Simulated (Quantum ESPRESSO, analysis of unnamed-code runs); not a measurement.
# Vibrations at N_F in SrMgF4 (Cmc2_1) from displaced atoms (Quantum ESPRESSO)

Aim: the highest vibrational modes at N_F in SrMgF4 (Cmc2_1), charge −1, from forces under small displacements. Model: a cell of 48 host atoms with 1 F taken out and 1 N put in.

Main program and level: Quantum ESPRESSO 7.5; Quantum ESPRESSO plane-wave DFT, PBEsol, GBRV 1.5 PBEsol potentials; relaxation and finite-displacement force constants of a defect supercell.

### 1. The structure

The cell holds 48 atoms: 8 Sr, 8 Mg, 31 F and 1 N. Its edges and angles: a = 7.856 Å, b = 11.214 Å, c = 7.501 Å, α = 90.0°, β = 105.2°, γ = 90.0°. It derives from SrMgF4. Nearest the centre at fractional (0.601, 0.606, 0.404): N45 at 0.03 Å, Mg39 at 2.02 Å, Sr38 at 2.46 Å, Sr1 at 2.49 Å, Sr25 at 2.50 Å, F44 at 2.58 Å, F41 at 2.74 Å, F47 at 2.75 Å. The cell carries charge −1.

The host's cell was relaxed beforehand at this level; the supercell's shortest repeat is 7.5 Å, and it is sampled at the zone centre.

### 2. Relaxation

Harmonic modes want a structure without forces; the start is slightly displaced and has no symmetry.

The input, pw.in:

```
&CONTROL
  calculation = 'relax'
  prefix = 'pwscf'
  outdir = './tmp'
  pseudo_dir = './pseudo'
  tprnfor = .true.
  disk_io = 'low'
  nstep = 90
  forc_conv_thr = 0.00047
  etot_conv_thr = 0.0001
/
&SYSTEM
  ibrav = 0
  nat = 48
  ntyp = 4
  ecutwfc = 45
  ecutrho = 360
  nbnd = 200
  occupations = 'smearing'
  smearing = 'fd'
  degauss = 0.00073499
  nspin = 2
  starting_magnetization(1) = 0.05
  starting_magnetization(2) = 0.05
  starting_magnetization(3) = 0.0714
  starting_magnetization(4) = 0.1
  tot_magnetization = 1
  tot_charge = -1
  nosym = .true.
/
&ELECTRONS
  conv_thr = 5d-08
  electron_maxstep = 100
  mixing_beta = 0.3
/
&IONS
  ion_dynamics = 'bfgs'
/
ATOMIC_SPECIES
Sr    87.6200 sr_pbesol_v1.uspp.F.UPF
Mg    24.3050 mg_pbesol_v1.4.uspp.F.UPF
F     18.9984 f_pbesol_v1.4.uspp.F.UPF
N     14.0070 n_pbesol_v1.2.uspp.F.UPF
CELL_PARAMETERS angstrom
   7.8560191026    0.0000000000    0.0000000000
   0.0000000000    0.0000000000  -11.2140470914
  -1.9640047757    7.2397517183    0.0000000000
ATOMIC_POSITIONS angstrom
Sr     1.9852362999    2.3318902482   -5.3653887296
Sr    -0.0169299797    4.9487823645   -2.5876128247
Mg     0.0047276999    1.2283346409   -2.2868613696
Mg     1.9833000022    6.0247586872   -5.0653251986
F      0.0248750617    2.3401129785   -3.8985694306
F      1.9701978049    4.8952173986   -1.0726511143
F      1.9669138433    6.7636995020   -3.1782013622
F     -0.0100767145    0.5139272044   -0.3722101150
F      0.0095861211    2.9310038116   -1.1934948942
F      1.9647360244    4.3022852824   -3.9603258866
F      1.9392632293    1.2197756109   -2.0936750754
F     -0.0186027917    6.0170470474   -4.9279770229
Sr     1.9492410962    2.3415535763  -10.9954782217
Sr    -0.0239325920    4.9533419546   -8.1851393677
Mg    -0.0227749171    1.2103031432   -7.8767952924
Mg     1.9666074295    6.0149244660  -10.6924288310
F      0.0137579807    2.3446723518   -9.4659701547
F      1.9543618298    4.9036655852   -6.6777903670
F      1.9557602772    6.7002472621   -8.7930640874
F      0.0202934956    0.4925825985   -5.9709139389
F      0.0007311503    2.9137979912   -6.7818173349
F      1.9837092133    4.3199119117   -9.5834517982
F      1.9327584448    1.2232299389   -7.7270186791
F     -0.0096239348    6.0073972696  -10.5424338937
Sr     5.8905051267    2.3078900240   -5.3819011973
Sr     3.9488631208    4.9127492089   -2.5853166122
Mg     3.9109877854    1.2146165264   -2.2814728117
Mg     5.9083775598    6.0098133903   -5.0585835791
F      3.9432005548    2.3118638712   -3.8583763364
F      5.9018839289    4.9042563408   -1.0888873479
F      5.8883877008    6.7391185899   -3.1621017739
F      3.9510974459    0.4888340400   -0.3668990433
F      3.9326282617    2.9476697307   -1.1978644305
F      5.8831578274    4.2987401224   -3.9754189108
F      5.9018633739    1.2438184902   -2.1397424938
F      3.9143533964    6.0096307513   -4.9056560193
Sr     5.8689826832    2.3231761199  -11.0068572410
Sr     3.9120127279    4.9404001743   -8.2070018079
Mg     3.8982847963    1.2278891334   -7.8861721822
Mg     5.8866288148    6.0143530147  -10.7074591059
F      3.9260077530    2.3310870739   -9.4712113458
F      5.8953847296    4.8608192284   -6.6811678192
F      5.8982712737    6.7284034222   -8.7841609060
F      3.9253174942    0.4887572072   -5.9597896620
N      3.9444347664    2.9047664006   -6.8047057112
F      5.8800370007    4.2950020317   -9.6087635736
F      5.8763878854    1.2427285097   -7.7571489002
F      3.9218771351    5.9953155617  -10.5539041337
K_POINTS gamma
```

Started as:

```sh
> OMP_NUM_THREADS=1 mpirun -n 4 pw.x -in pw.in > pw.out
```

The program printed:

```text
[shortened: banners, details of potentials and solvers, and blank lines are left out]
     gamma-point specific algorithms are used
     one sub-group per band group will be used
     scalapack distributed-memory algorithm (size of sub-group:  2*  2 procs)
     bravais-lattice index     =            0
     lattice parameter (alat)  =      14.8457  a.u.
     unit-cell volume          =    4304.1280 (a.u.)^3
     number of atoms/cell      =           48
     number of atomic types    =            4
     number of electrons       =       383.00 (up: 192.00, down: 191.00)
     number of Kohn-Sham states=          200
     kinetic-energy cutoff     =      45.0000  Ry
     charge density cutoff     =     360.0000  Ry
     scf convergence threshold =      5.0E-08
     mixing beta               =       0.3000
     number of iterations used =            8  plain     mixing
     energy convergence thresh.=      1.0E-04
     force convergence thresh. =      4.7E-04
     Exchange-correlation= SLA  PW   PSX  PSC
                           (   1   4  10   8   0   0   0)
     nstep                     =           90
     crystal axes: (cart. coord. in units of alat)
               a(1) = (   1.000000   0.000000   0.000000 )
               a(2) = (   0.000000   0.000000  -1.427447 )
               a(3) = (  -0.250000   0.921555   0.000000 )
     PseudoPot. # 1 for Sr read from file:
     sr_pbesol_v1.uspp.F.UPF
     Pseudo is Ultrasoft + core correction, Zval = 10.0
[...]
PseudoPot. # 2 for Mg read from file:
     mg_pbesol_v1.4.uspp.F.UPF
     Pseudo is Ultrasoft, Zval = 10.0
[...]
PseudoPot. # 3 for F  read from file:
     f_pbesol_v1.4.uspp.F.UPF
     Pseudo is Ultrasoft, Zval =  7.0
     PseudoPot. # 4 for N  read from file:
     n_pbesol_v1.2.uspp.F.UPF
     Pseudo is Ultrasoft + core correction, Zval =  5.0
     atomic species   valence    mass     pseudopotential
     Sr               10.00    87.62000     Sr( 1.00)
     Mg               10.00    24.30500     Mg( 1.00)
     F                 7.00    18.99840     F ( 1.00)
     N                 5.00    14.00700     N ( 1.00)
     Starting magnetic structure
     atomic species   magnetization
     Sr              0.050
     Mg              0.050
     F               0.071
     N               0.100
     No symmetry found
     site n.     atom                  positions (alat units)
         1        Sr     tau(   1) = (   0.2527026   0.2968285  -0.6829653  )
         2        Sr     tau(   2) = (  -0.0021550   0.6299351  -0.3293797  )
         3        Mg     tau(   3) = (   0.0006018   0.1563559  -0.2910967  )
         4        Mg     tau(   4) = (   0.2524561   0.7668972  -0.6447700  )
[...]
number of k points=     1  Fermi-Dirac smearing, width (Ry)=  0.0007
                       cart. coord. in units 2pi/alat
        k(    1) = (   0.0000000   0.0000000   0.0000000), wk =   1.0000000
     Dense  grid:   248214 G-vectors     FFT dimensions: (  90, 128,  90)
     Smooth grid:    87789 G-vectors     FFT dimensions: (  64,  96,  64)
     Generating pointlists ...
     new r_m :   0.1263 (alat units)  1.8752 (a.u.) for type    1
     new r_m :   0.1005 (alat units)  1.4919 (a.u.) for type    2
     new r_m :   0.1005 (alat units)  1.4919 (a.u.) for type    3
     new r_m :   0.1048 (alat units)  1.5558 (a.u.) for type    4
     starting charge     379.3520, renormalised to     383.0000
     Self-consistent Calculation
     iteration #  1     ecut=    45.00 Ry     beta= 0.30
     total energy              =   -3091.66486773 Ry
     estimated scf accuracy    <       5.19684332 Ry
     total magnetization       =     1.00 Bohr mag/cell
     absolute magnetization    =     3.33 Bohr mag/cell
     iteration #  2     ecut=    45.00 Ry     beta= 0.30
     total energy              =   -3092.30536496 Ry
     estimated scf accuracy    <       0.62266548 Ry
     total magnetization       =     1.00 Bohr mag/cell
[...]
iteration # 10     ecut=    45.00 Ry     beta= 0.30
     total energy              =   -3092.42160669 Ry
     estimated scf accuracy    <       0.00000151 Ry
     total magnetization       =     1.00 Bohr mag/cell
     absolute magnetization    =     1.10 Bohr mag/cell
[... 633 further cycles ...]
     iteration #  9     ecut=    45.00 Ry     beta= 0.30
     Magnetic moment per site  (integrated on atomic sphere of radius R)
     atom   1 (R=0.123)  charge=  6.7406  magn=  0.0022
     atom   2 (R=0.123)  charge=  6.7341  magn= -0.0000
     atom   3 (R=0.099)  charge=  7.9842  magn=  0.0000
     atom   4 (R=0.099)  charge=  7.9881  magn= -0.0000
[...]
End of self-consistent calculation
 ------ SPIN UP ------------
          k = 0.0000 0.0000 0.0000 ( 10973 PWs)   bands (ev):
   -67.4140 -67.3940 -67.3771 -67.3517 -67.3302 -67.2727 -67.2667 -66.6412
   -34.4064 -34.3996 -34.3949 -34.3837 -34.3774 -34.3742 -34.3727 -34.3633
   -34.3551 -34.3501 -34.3379 -34.3307 -34.3227 -34.3178 -34.3110 -34.2641
   -34.2623 -34.2593 -34.2585 -34.2533 -34.2513 -33.6505 -33.6423 -33.5774
[...]
------ SPIN DOWN ----------
          k = 0.0000 0.0000 0.0000 ( 10973 PWs)   bands (ev):
   -67.4140 -67.3940 -67.3771 -67.3517 -67.3301 -67.2727 -67.2667 -66.6427
   -34.4064 -34.3996 -34.3950 -34.3837 -34.3774 -34.3742 -34.3727 -34.3633
   -34.3551 -34.3501 -34.3379 -34.3307 -34.3227 -34.3177 -34.3110 -34.2641
   -34.2622 -34.2593 -34.2586 -34.2533 -34.2512 -33.6515 -33.6441 -33.5800
[...]
the spin up/dw Fermi energies are     7.4015    7.4015 ev
!    total energy              =   -3092.48632968 Ry
     estimated scf accuracy    <          2.4E-10 Ry
     smearing contrib. (-TS)   =      -0.00000000 Ry
     internal energy E=F+TS    =   -3092.48632968 Ry
     The total energy is F=E-TS. E is the sum of the following terms:
     one-electron contribution =   -1690.25371497 Ry
     hartree contribution      =    1015.34771964 Ry
     xc contribution           =    -573.39520611 Ry
     ewald contribution        =   -1844.18512824 Ry
     total magnetization       =     1.00 Bohr mag/cell
     absolute magnetization    =     1.08 Bohr mag/cell
     convergence has been achieved in   9 iterations
     Forces acting on atoms (cartesian axes, Ry/au):
     atom    1 type  1   force =     0.00002628    0.00017810   -0.00024688
     atom    2 type  1   force =    -0.00000551    0.00020855    0.00014207
     atom    3 type  2   force =    -0.00005766    0.00037140   -0.00009089
     atom    4 type  2   force =    -0.00007040    0.00034418    0.00000269
[...]
Total force =     0.001872     Total SCF correction =     0.000047
     Energy error            =      7.1E-06 Ry
     Gradient error          =      4.7E-04 Ry/Bohr
     number of scf cycles    =  61
     number of bfgs steps    =  60
     energy             old  =   -3092.4863226288 Ry
     energy             new  =   -3092.4863296837 Ry
     CASE: energy            _new < energy            _old
     new trust radius        =       0.0066318068 bohr
     new conv_thr            =       0.0000000005 Ry
ATOMIC_POSITIONS (angstrom)
Sr               2.0182151268        2.3412770217       -5.4181150185
Sr               0.0012700702        4.9359986528       -2.4967170678
Mg              -0.0202170244        1.2466811329       -2.2799441099
Mg               1.9432807862        6.0094723627       -5.0382604457
[...]
Generating pointlists ...
     Self-consistent Calculation
     iteration #  1     ecut=    45.00 Ry     beta= 0.30
     total energy              =   -3092.48633617 Ry
     estimated scf accuracy    <       0.00000799 Ry
     total magnetization       =     1.00 Bohr mag/cell
     absolute magnetization    =     1.08 Bohr mag/cell
     iteration #  2     ecut=    45.00 Ry     beta= 0.30
     total energy              =   -3092.48633545 Ry
     estimated scf accuracy    <       0.00000274 Ry
     total magnetization       =     1.00 Bohr mag/cell
[...]
iteration #  8     ecut=    45.00 Ry     beta= 0.30
     total energy              =   -3092.48633586 Ry
     estimated scf accuracy    <          1.5E-09 Ry
     total magnetization       =     1.00 Bohr mag/cell
     absolute magnetization    =     1.08 Bohr mag/cell
     iteration #  9     ecut=    45.00 Ry     beta= 0.30
     Magnetic moment per site  (integrated on atomic sphere of radius R)
     atom   1 (R=0.123)  charge=  6.7405  magn=  0.0023
     atom   2 (R=0.123)  charge=  6.7340  magn= -0.0000
     atom   3 (R=0.099)  charge=  7.9842  magn=  0.0000
     atom   4 (R=0.099)  charge=  7.9881  magn= -0.0000
[...]
End of self-consistent calculation
 ------ SPIN UP ------------
          k = 0.0000 0.0000 0.0000 ( 10973 PWs)   bands (ev):
   -67.4151 -67.3937 -67.3754 -67.3498 -67.3290 -67.2752 -67.2673 -66.6415
   -34.4075 -34.4007 -34.3961 -34.3835 -34.3771 -34.3739 -34.3710 -34.3616
   -34.3534 -34.3482 -34.3360 -34.3289 -34.3215 -34.3166 -34.3099 -34.2662
   -34.2646 -34.2615 -34.2592 -34.2543 -34.2519 -33.6508 -33.6426 -33.5777
[...]
------ SPIN DOWN ----------
          k = 0.0000 0.0000 0.0000 ( 10973 PWs)   bands (ev):
   -67.4151 -67.3937 -67.3754 -67.3498 -67.3289 -67.2752 -67.2673 -66.6430
   -34.4076 -34.4007 -34.3961 -34.3835 -34.3771 -34.3739 -34.3710 -34.3616
   -34.3534 -34.3482 -34.3360 -34.3289 -34.3215 -34.3166 -34.3098 -34.2662
   -34.2646 -34.2615 -34.2592 -34.2543 -34.2519 -33.6518 -33.6444 -33.5802
[...]
the spin up/dw Fermi energies are     7.4012    7.4012 ev
!    total energy              =   -3092.48633586 Ry
     estimated scf accuracy    <          2.4E-10 Ry
     smearing contrib. (-TS)   =      -0.00000000 Ry
     internal energy E=F+TS    =   -3092.48633586 Ry
     The total energy is F=E-TS. E is the sum of the following terms:
     one-electron contribution =   -1690.17872075 Ry
     hartree contribution      =    1015.31068517 Ry
     xc contribution           =    -573.39481478 Ry
     ewald contribution        =   -1844.22348550 Ry
     total magnetization       =     1.00 Bohr mag/cell
     absolute magnetization    =     1.08 Bohr mag/cell
     convergence has been achieved in   9 iterations
     Forces acting on atoms (cartesian axes, Ry/au):
     atom    1 type  1   force =     0.00004882    0.00024168   -0.00023095
     atom    2 type  1   force =     0.00002771    0.00022383    0.00013169
     atom    3 type  2   force =    -0.00005810    0.00041194    0.00001018
     atom    4 type  2   force =    -0.00007230    0.00014534    0.00043912
[...]
Total force =     0.001802     Total SCF correction =     0.000044
     Energy error            =      6.2E-06 Ry
     Gradient error          =      4.4E-04 Ry/Bohr
     bfgs converged in  62 scf cycles and  61 bfgs steps
     (criteria: energy <  1.0E-04 Ry, force <  4.7E-04 Ry/Bohr)
     End of BFGS Geometry Optimization
     Final energy             =   -3092.4863358646 Ry
Begin final coordinates
ATOMIC_POSITIONS (angstrom)
Sr               2.0182151268        2.3412770217       -5.4181150185
Sr               0.0012700702        4.9359986528       -2.4967170678
Mg              -0.0202170244        1.2466811329       -2.2799441099
Mg               1.9432807862        6.0094723627       -5.0382604457
[...]
End final coordinates
   JOB DONE.
```

The job ended after 52 min (4 MPI ranks of Arm Neoverse V2, shared host; peak memory 1.6 GiB).

(Part 1 of 2 ends here.)

[Logs are printed without paths, hosts, clocks, repeated set-up lines and the standing remarks that a program may print on its own settings, such as how far it seeks lower states.]

[Hosts, paths, dates, database ids (printed as entryN), source tags and the programs' standing remarks are cut or masked in the printed files.]
